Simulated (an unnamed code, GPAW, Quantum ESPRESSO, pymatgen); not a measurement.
# HfRu: is the PBEsol cell converged?

A determination of HfRu (Moscow university chemistry bulletin 27 96 1972; from the Crystallography Open Database) has the symmetry Pm-3m by its coordinates and, in the standard setting, a = 3.2330 Å; the temperature isn't stated. Of 1 other database entry left by a screen for date, conditions and known doubts (one for each paper, copies merged, outliers from papers on other subjects dropped), 1 agrees within 0.3 % on the edges; its volume differs by -0.7 %. The calculations give a static lattice, without the thermal and zero-point expansion that the measured cell holds, so a cell somewhat smaller than measured can be the better one. Before PBEsol is judged against this, how far do numerical settings and the program move its result?

Calculated with the unnamed code; plane-wave DFT, scalar-relativistic, without spin-orbit coupling; levels PBEsol, program as each step says.

## Step 1: The structure

The structure is cubic, space group Pm-3m (No. 221). Conventional cell: a = 3.233 Å, b = 3.233 Å, c = 3.233 Å, α = 90.00°, β = 90.00°, γ = 90.00°. Nearest to Hf lie 8 Ru at 2.80 Å. Ru has 8 Hf at 2.80 Å nearest. Farther neighbours are not listed.

## Step 2: PBEsol, the base run

PBEsol is the base level; it sets the cell against which the other runs are read. The cutoff is 420 eV.

input.yaml reads:

```yaml
crystal:
  lattice:
    - [3.233, 0.0, 0.0]
    - [0.0, 3.233, 0.0]
    - [0.0, 0.0, 3.233]
  atoms:
    - { symbol: Hf, position: [0.0, 0.0, 0.0] }
    - { symbol: Ru, position: [0.5, 0.5, 0.5] }
kpoints:
  mp_grid: { grid: [10, 10, 10] }
scf:
  occupations: { method: fermi_dirac, width: 0.05 }
hamiltonian:
  xc: pbesol
  pseudopotentials: { kind: paw }
relax:
  f_tol: 0.01
  max_steps: 60
  cell: { stress_tol: 0.02 }
output:
  forces: true
  stress: true
  write_density: true
  write_potential: true
  elf: true
  volumetric_format: npy
```

Command:

```sh
$ dft run input.yaml --threads 4 --pin off --max-ram 8192MiB --backend cpu --events-out ev --progress --plain --runs-dir out
```

Numbers of over 12 decimals in the logs are rounded to 6 here.

Output:

```text
Engine: dft, aarch64-unknown-linux-gnu
Pseudopotentials: kind: paw
Pseudopotential: Hf, paw, valence charge 26, recommended cutoff 420 eV (normal), Hf.paw
Pseudopotential: Ru, paw, valence charge 16, recommended cutoff 420 eV (normal), Ru.paw
Functional definition: PBEsol
  exchange = pbesol_x
  correlation = pbesol_c
Crystal: 2 atoms, lattice volume = 33.792 Å³
Basis set: ecut = 420 eV, 691 PW (Γ), exchange–correlation on 48×48×48 points (8 copies of the dense FFT grid, shifted against one another)
Bands: 26, of which v1, the nominal top of the filled ones, is band 21 counted from 1 (20 counted from 0)
Symmetry: 48 space group operations
Space group: Pm-3m (ITA 221), of the structure as read, at distance tolerance 3.2e-5 Å
k-points: 56 of 1000
Non-local potential: Hf, projectors of the file, l = 0: 3, l = 1: 2, l = 2: 2, l = 3: 3
Non-local potential: Ru, projectors of the file, l = 0: 3, l = 1: 2, l = 2: 2, l = 3: 1
PAW form: soft (Blöchl's): semilocal exchange-correlation on the pseudo side does not see the compensation charge
PAW frozen core: Hf, regenerated for the run's functional, and the local potential with it (the file was generated under x = pbe(κ = 0.804, μ = 0.219515), c = pbe(β = 0.066725))
PAW frozen core: Ru, regenerated for the run's functional, and the local potential with it (the file was generated under x = pbe(κ = 0.804, μ = 0.219515), c = pbe(β = 0.066725))
PAW one-centre angular grid: Hf, 590 points (default); XC on 64 Gauss nodes
PAW one-centre angular grid: Ru, 590 points (default); XC on 64 Gauss nodes
Initial density: superposition of atomic densities (neutral atoms: chi_scale 0, normalization atom), corrected by the library's trained network
Initial wavefunctions: pseudopotential atomic-orbital guess
Functional: x = pbesol(κ = 0.804, μ = 0.123457), c = pbesol(β = 0.046)
SCF iter   1: F=—  HF=-21416.060958 eV  |F-HF|=—  |Δ(HF+E_count)|=         —  Δρ=1.71e-2  dr2=1.75e-1  ethr=1.77e-3  ⟨swp⟩=5.6  Hψ=5798  notcnv=0
preconditioner: auto → Resta (q_TF=auto, 2.829 Å⁻¹)  ε∞=6.9  [insulator: Δε(μ)=0.165 eV  Ē_g=14.916 eV  σ=0.050 eV  W_gap=0.66  n_scr=18 (ndim 8)  ℏωp=36.1 eV  f_vac=0.000  D(μ)=0.28/eV (n_scr^D=0)  ε∞_Penn≈6.9]
SCF iter   2: F=—  HF=-21416.044288 eV  |F-HF|=—  |Δ(HF+E_count)|=   1.67e-2  Δρ=7.57e-3  dr2=3.92e-2  ethr=4.16e-4  ⟨swp⟩=1.9  Hψ=2072  notcnv=0  defer=3
preconditioner: auto → Kerker (q_TF=auto, 2.829 Å⁻¹)  [metal: Δε(μ)=0.071 eV  Ē_g=14.911 eV  σ=0.050 eV  W_gap=0.34  n_scr=18 (ndim 8)  ℏωp=36.1 eV  f_vac=0.000  D(μ)=0.46/eV (n_scr^D=0)]
SCF iter   3: F=—  HF=-21416.039521 eV  |F-HF|=—  |Δ(HF+E_count)|=   4.77e-3  Δρ=1.46e-3  dr2=7.75e-4  ethr=9.33e-5  ⟨swp⟩=1.9  Hψ=1713  notcnv=0  defer=10
SCF iter   4: F=—  HF=-21416.039455 eV  |F-HF|=—  |Δ(HF+E_count)|=   6.68e-5  Δρ=5.91e-4  dr2=2.01e-4  ethr=1.85e-6  ⟨swp⟩=2.2  Hψ=2624  notcnv=0  defer=10
SCF iter   5: F=—  HF=-21416.039239 eV  |F-HF|=—  |Δ(HF+E_count)|=   2.16e-4  Δρ=2.56e-4  dr2=1.58e-5  ethr=4.78e-7  ⟨swp⟩=2.0  Hψ=2543  notcnv=0  defer=10
SCF iter   6: F=—  HF=-21416.039223 eV  |F-HF|=—  |Δ(HF+E_count)|=   1.63e-5  Δρ=5.83e-5  dr2=5.04e-7  ethr=3.75e-8  ⟨swp⟩=2.0  Hψ=2559  notcnv=0  defer=10
SCF iter   7: F=—  HF=-21416.039222 eV  |F-HF|=—  |Δ(HF+E_count)|=   1.27e-7  Δρ=2.55e-5  dr2=2.07e-7  ethr=2.38e-10  ⟨swp⟩=7.8  Hψ=9050  notcnv=0
SCF iter   8: F=-21416.039222 eV  HF=-21416.039222 eV  |F-HF|=2.62e-9  |Δ(HF+E_count)|=  9.68e-10  Δρ=2.92e-6  dr2=1.97e-9  ethr=2.38e-10  ⟨swp⟩=7.1  Hψ=8366  notcnv=0
SCF 1 converged in 8 iterations: F = -21416.039222 eV  dr2 = 1.97e-9
  greatest PAW one-centre occupation: 0.999 electrons in one spin orbital (limit 2), on the Ru atom at site 1 (counted from 0), in its partial waves of l = 0
relax step   1: F+E_penalty+E_count = -21416.03922247 eV  Δ(F+E_penalty+E_count) = +0.000e0 eV  max|allowed force component| = 4.832e-29 eV/Å  Δτ_max = 0.0000 Å  P = -4.774 GPa  Ω = 33.792 Å³  (8 SCF iters, dr2 threshold 1.00e-7 eV, accepted)
[...]
relax step   2: F+E_penalty+E_count = -21415.98007746 eV  Δ(F+E_penalty+E_count) = +5.915e-2 eV  max|allowed force component| = 5.154e-29 eV/Å  Δτ_max = 0.0000 Å  P = +13.515 GPa  Ω = 31.206 Å³  energy of the carried Pulay correction = +1.005e-3 eV  (7 SCF iters, dr2 threshold 2.00e-7 eV, rejected (line search))
[...]
relax step   3: F+E_penalty+E_count = -21416.05136144 eV  Δ(F+E_penalty+E_count) = -1.214e-2 eV  max|allowed force component| = 3.629e-29 eV/Å  Δτ_max = 0.0000 Å  P = -0.460 GPa  Ω = 33.077 Å³  energy of the carried Pulay correction = +2.702e-4 eV  (11 SCF iters, accepted)
[...]
relax step   4: F+E_penalty+E_count = -21416.05149160 eV  Δ(F+E_penalty+E_count) = -1.302e-4 eV  max|allowed force component| = 3.813e-30 eV/Å  Δτ_max = 0.0000 Å  P = -0.006 GPa  Ω = 33.006 Å³  energy of the carried Pulay correction = +2.972e-4 eV  (6 SCF iters, dr2 threshold 2.00e-7 eV, accepted)
[...]
relax step   5: F+E_penalty+E_count = -21416.05118993 eV  Δ(F+E_penalty+E_count) = +3.017e-4 eV  max|allowed force component| = 5.391e-30 eV/Å  Δτ_max = 0.0000 Å  P = -0.002 GPa  Ω = 33.006 Å³  stress off target by 1.55e-3 GPa  SCF on the basis re-selected at this cell (its energy is not comparable with the rows above)  (6 SCF iters)
basis re-selected at this cell: Δ(F+E_penalty+E_count) = +3.017e-4 eV, ΔP = +0.004 GPa vs the last step (what re-selecting the basis moved, of the pressure what is left beyond the Pulay correction that the steps carried, after the strain that the cell walked since its last selection, with what the two solves' SCF thresholds leave and, on support functions, any second-order correction that the steps lacked; it is no m [...]
SCF converged after 6 iterations
Free energy (F): -21416.051190 eV
Harris-Foulkes:  -21416.051190 eV  (|F-HF|=0.00e0)
Internal energy: -21416.046906 eV  (E = F + TS)
E sigma→0 (E₀):  -21416.049048 eV
Entropy (-TS):   -0.004284 eV (-2.142 meV/atom)
Fermi energy:    23.229152 eV
--- Per-component energies (eV) ---
  E_band       = 66.683830
  E_kinetic    = 942.761558
  E_local      = -6005.369052  (includes V_loc(G=0)·N_el)
  E_nonlocal   = -892.133746
  E_hartree    = 2667.694696
  E_xc         = -489.001070
  E_vxc        = -506.933065  (∫ρ·V_xc dr)
  E_paw        = -10208.608500  (= ΣΔE_a)
  E_vpaw       = 1192.968983  (= ΣTr[D̂ρ^β])
  E_aug_tail   = -0.000190  (compensation charges beyond the density's cutoff)
  E_ewald      = -7432.894989
  E_core_change = 1.504388  (= ΣΔE_core)
  E_smearing   = -0.004284  (= −TS)
  E_closure    = -0.000000  (closes the sum)
  Σ components = -21416.051190   (vs F -21416.051190, Δ=0.00e0)
--- Forces (eV/Å), atoms counted from 1 ---
  atom   1  Hf     0.00000000     0.00000000    -0.00000000
  atom   2  Ru    -0.00000000    -0.00000000     0.00000000
  max |Σ_I F_I| component: 1.03e-29 eV/Å
--- Stress (GPa, compression-positive) ---
       -0.001548      -0.000000       0.000000
       -0.000000      -0.001548      -0.000000
        0.000000      -0.000000      -0.001548
  P = ⅓ Tr σ = -0.0015 GPa (-0.015 kbar)
--- Band table (eV; the first three rows and the last of 56) ---
  k-point 0: bands = [... 17 lower, 18.1109, 21.5362, 21.5362, 21.5362, 25.3489, 25.3489, 29.0456, 29.0456, ... 1 higher]
  k-point 1: bands = [... 17 lower, 18.2779, 21.5124, 21.5124, 21.5983, 25.0921, 25.4326, 28.1658, 28.1658, ... 1 higher]
  k-point 2: bands = [... 17 lower, 18.7174, 21.4610, 21.4610, 21.7702, 24.4111, 25.5815, 26.8287, 26.8287, ... 1 higher]
  k-point 55: bands = [... 17 lower, 20.1985, 21.3368, 21.3368, 21.3368, 23.3089, 23.3089, 29.6632, 29.6632, ... 1 higher]
--- Relaxed structure (4 steps of the walk, 3 accepted, 1 SCFs on fresh bases) ---
  F+E_penalty+E_count = -21416.05118993 eV   max|allowed force component| = 5.391e-30 eV/Å   (the final SCF, on the basis selected at the relaxed cell)
  cell:  # Å, volume = 33.0061 Å³
    - [3.207731, 0, 0]
    - [0, 3.207731, 0]
    - [0, 0, 3.207731]
  atoms:
    - { symbol: Hf, position: [0, 0, 0] }
    - { symbol: Ru, position: [0.5, 0.5, 0.5] }
```

It took 7.2 s on 4 threads of Arm Neoverse N1, shared host; peak memory 0.38 GiB.

The PAW files were generated with PBE; the program regenerates their frozen core and local potential for this functional.

Step by step:

```csv
step,energy less that of the first step (eV),largest force component (eV/Å),pressure (GPa),volume (Å³)
1,0.0000,0.0000,-4.77,33.79
2,0.0591,0.0000,13.51,31.21
3,-0.0121,0.0000,-0.46,33.08
4,-0.0123,0.0000,-0.01,33.01
5*,-0.0120,0.0000,0.00,33.01
```

Relaxation steps marked * repeat the geometry before them on a plane-wave basis chosen anew for their cell, so energy and pressure can jump there. Relaxation step 2 was tried and not accepted.

The run keeps the 48 symmetry operations that it works with, so distortions that break them were not tested.

| conventional cell, symmetrised | before | after | change |
| --- | --- | --- | --- |
| a (Å) | 3.233 | 3.208 | -0.8 % |
| b (Å) | 3.233 | 3.208 | -0.8 % |
| c (Å) | 3.233 | 3.208 | -0.8 % |
| volume (Å³/atom) | 16.90 | 16.50 | -2.3 % |

The relaxed structure:

```xyz
2
Lattice="3.2077 0.0000 0.0000 0.0000 3.2077 0.0000 0.0000 0.0000 3.2077" Properties=species:S:1:pos:R:3 pbc="T T T"
Hf    0.0000    0.0000    0.0000
Ru    1.6039    1.6039    1.6039
```

Conventional cell: a = 3.2077 Å (-0.78 %); volume 16.503 Å³ an atom.

PBEsol: volume error -2.3 %.

## Step 3: PBEsol, k-mesh 8×8×8

This run takes the base input with another k-mesh, to see whether the cell has converged in Brillouin-zone sampling.

input.yaml: that of step 2 with these lines changed.

```diff
@@ -9,3 +9,3 @@
 kpoints:
-  mp_grid: { grid: [10, 10, 10] }
+  mp_grid: { grid: [8, 8, 8] }
 scf:
@@ -22,5 +22 @@
   stress: true
-  write_density: true
-  write_potential: true
-  elf: true
-  volumetric_format: npy
```

Output:

```text
[...]
Crystal: 2 atoms, lattice volume = 33.792 Å³
Basis set: ecut = 420 eV, 691 PW (Γ), exchange–correlation on 48×48×48 points (8 copies of the dense FFT grid, shifted against one another)
Bands: 26, of which v1, the nominal top of the filled ones, is band 21 counted from 1 (20 counted from 0)
Symmetry: 48 space group operations
[...]
k-points: 35 of 512
[...]
0.015779       0.000000      -0.000000
        0.000000       0.015779      -0.000000
       -0.000000      -0.000000       0.015779
  P = ⅓ Tr σ = 0.0158 GPa (0.158 kbar)
--- Relaxed structure (4 steps of the walk, 3 accepted, 1 SCFs on fresh bases) ---
[...]
cell:  # Å, volume = 33.0410 Å³
    - [3.208861, 0, 0]
    - [0, 3.208861, 0.0]
    - [0, 0.0, 3.208861]
  atoms:
    - { symbol: Hf, position: [0, 0, 0] }
    - { symbol: Ru, position: [0.5, 0.5, 0.5] }
[key lines of the parts left out:]
SCF converged after 6 iterations
Free energy (F): -21416.035332 eV
Fermi energy:    23.261350 eV
```

It took 4.7 s on 4 threads; peak memory 0.35 GiB; 15 s of CPU time.

Conventional cell: a = 3.2089 Å (-0.75 %); volume 16.520 Å³ an atom.

PBEsol, k-mesh 8×8×8: volume error -2.2 %, against -2.3 % for PBEsol; the edges move by 0.04 % at most.

## Step 4: PBEsol, cutoff 300 eV

This run takes the base input with another plane-wave cutoff. Stress converges more slowly with the basis than energy does, so cells feel a low cutoff first.

input.yaml: that of step 3 with these lines changed.

```diff
@@ -9,3 +9,3 @@
 kpoints:
-  mp_grid: { grid: [8, 8, 8] }
+  mp_grid: { grid: [10, 10, 10] }
 scf:
@@ -22 +22,3 @@
   stress: true
+basis:
+  ecutwfc: 300
```

Output:

```text
Warning: basis.ecutwfc = 300 eV is below the records' recommended 420 eV, and the density's cutoff is lower with it unless basis.ecutrho_ratio is high enough to keep the records' density cutoff: compare with a run at a higher cutoff
[...]
Crystal: 2 atoms, lattice volume = 33.792 Å³
[...]
0.005170       0.000000       0.000000
        0.000000       0.005170      -0.000000
        0.000000      -0.000000       0.005170
  P = ⅓ Tr σ = 0.0052 GPa (0.052 kbar)
--- Relaxed structure (10 steps of the walk, 9 accepted, 5 SCFs on fresh bases) ---
[...]
cell:  # Å, volume = 33.1193 Å³
    - [3.211396, 0, 0]
    - [0, 3.211396, 0.0]
    - [0, 0.0, 3.211396]
  atoms:
    - { symbol: Hf, position: [0, 0, 0] }
    - { symbol: Ru, position: [0.5, 0.5, 0.5] }
[key lines of the parts left out:]
SCF converged after 11 iterations
Free energy (F): -21415.781829 eV
Fermi energy:    23.130263 eV
```

It took 12 s on 4 threads; peak memory 0.34 GiB.

Conventional cell: a = 3.2114 Å (-0.67 %); volume 16.560 Å³ an atom.

PBEsol, cutoff 300 eV: volume error -2.0 %, against -2.3 % for PBEsol; the edges move by 0.11 % at most.

## Step 5: PBEsol, cutoff 600 eV

This run takes the base input with another plane-wave cutoff. Stress converges more slowly with the basis than energy does, so cells feel a low cutoff first.

input.yaml: that of step 4 with these lines changed.

```diff
@@ -23,2 +23,2 @@
 basis:
-  ecutwfc: 300
+  ecutwfc: 600
```

Output:

```text
[...]
Crystal: 2 atoms, lattice volume = 33.792 Å³
Basis set: ecut = 600 eV, 1141 PW (Γ), exchange–correlation on 54×54×54 points (8 copies of the dense FFT grid, shifted against one another)
Bands: 26, of which v1, the nominal top of the filled ones, is band 21 counted from 1 (20 counted from 0)
Symmetry: 48 space group operations
[...]
k-points: 56 of 1000
[...]
-0.005577       0.000000       0.000000
        0.000000      -0.005577      -0.000000
        0.000000      -0.000000      -0.005577
  P = ⅓ Tr σ = -0.0056 GPa (-0.056 kbar)
--- Relaxed structure (4 steps of the walk, 3 accepted, 1 SCFs on fresh bases) ---
[...]
cell:  # Å, volume = 33.0033 Å³
    - [3.207641, 0, 0]
    - [0, 3.207641, 0]
    - [0, 0, 3.207641]
  atoms:
    - { symbol: Hf, position: [0, 0, 0] }
    - { symbol: Ru, position: [0.500000, 0.500000, 0.500000] }
[key lines of the parts left out:]
SCF converged after 6 iterations
Free energy (F): -21416.054763 eV
Fermi energy:    23.230896 eV
```

The job ended after 9.8 s (4 threads; peak memory 0.42 GiB; 36 s of CPU time).

Conventional cell: a = 3.2076 Å (-0.78 %); volume 16.502 Å³ an atom.

PBEsol, cutoff 600 eV: volume error -2.3 %, against -2.3 % for PBEsol; the edges move by 0.00 % at most.

(Continued in part 2 of 2.)

[Logs are printed without paths, hosts, clocks, repeated set-up lines and the standing remarks that a program may print on its own settings, such as how far it seeks lower states.]

[Hosts, paths, dates, database ids (printed as entryN), source tags and the programs' standing remarks are cut or masked in the printed files.]

[Quantum ESPRESSO's closing line is left out.]

[This study's Quantum ESPRESSO runs used version 7.5.]
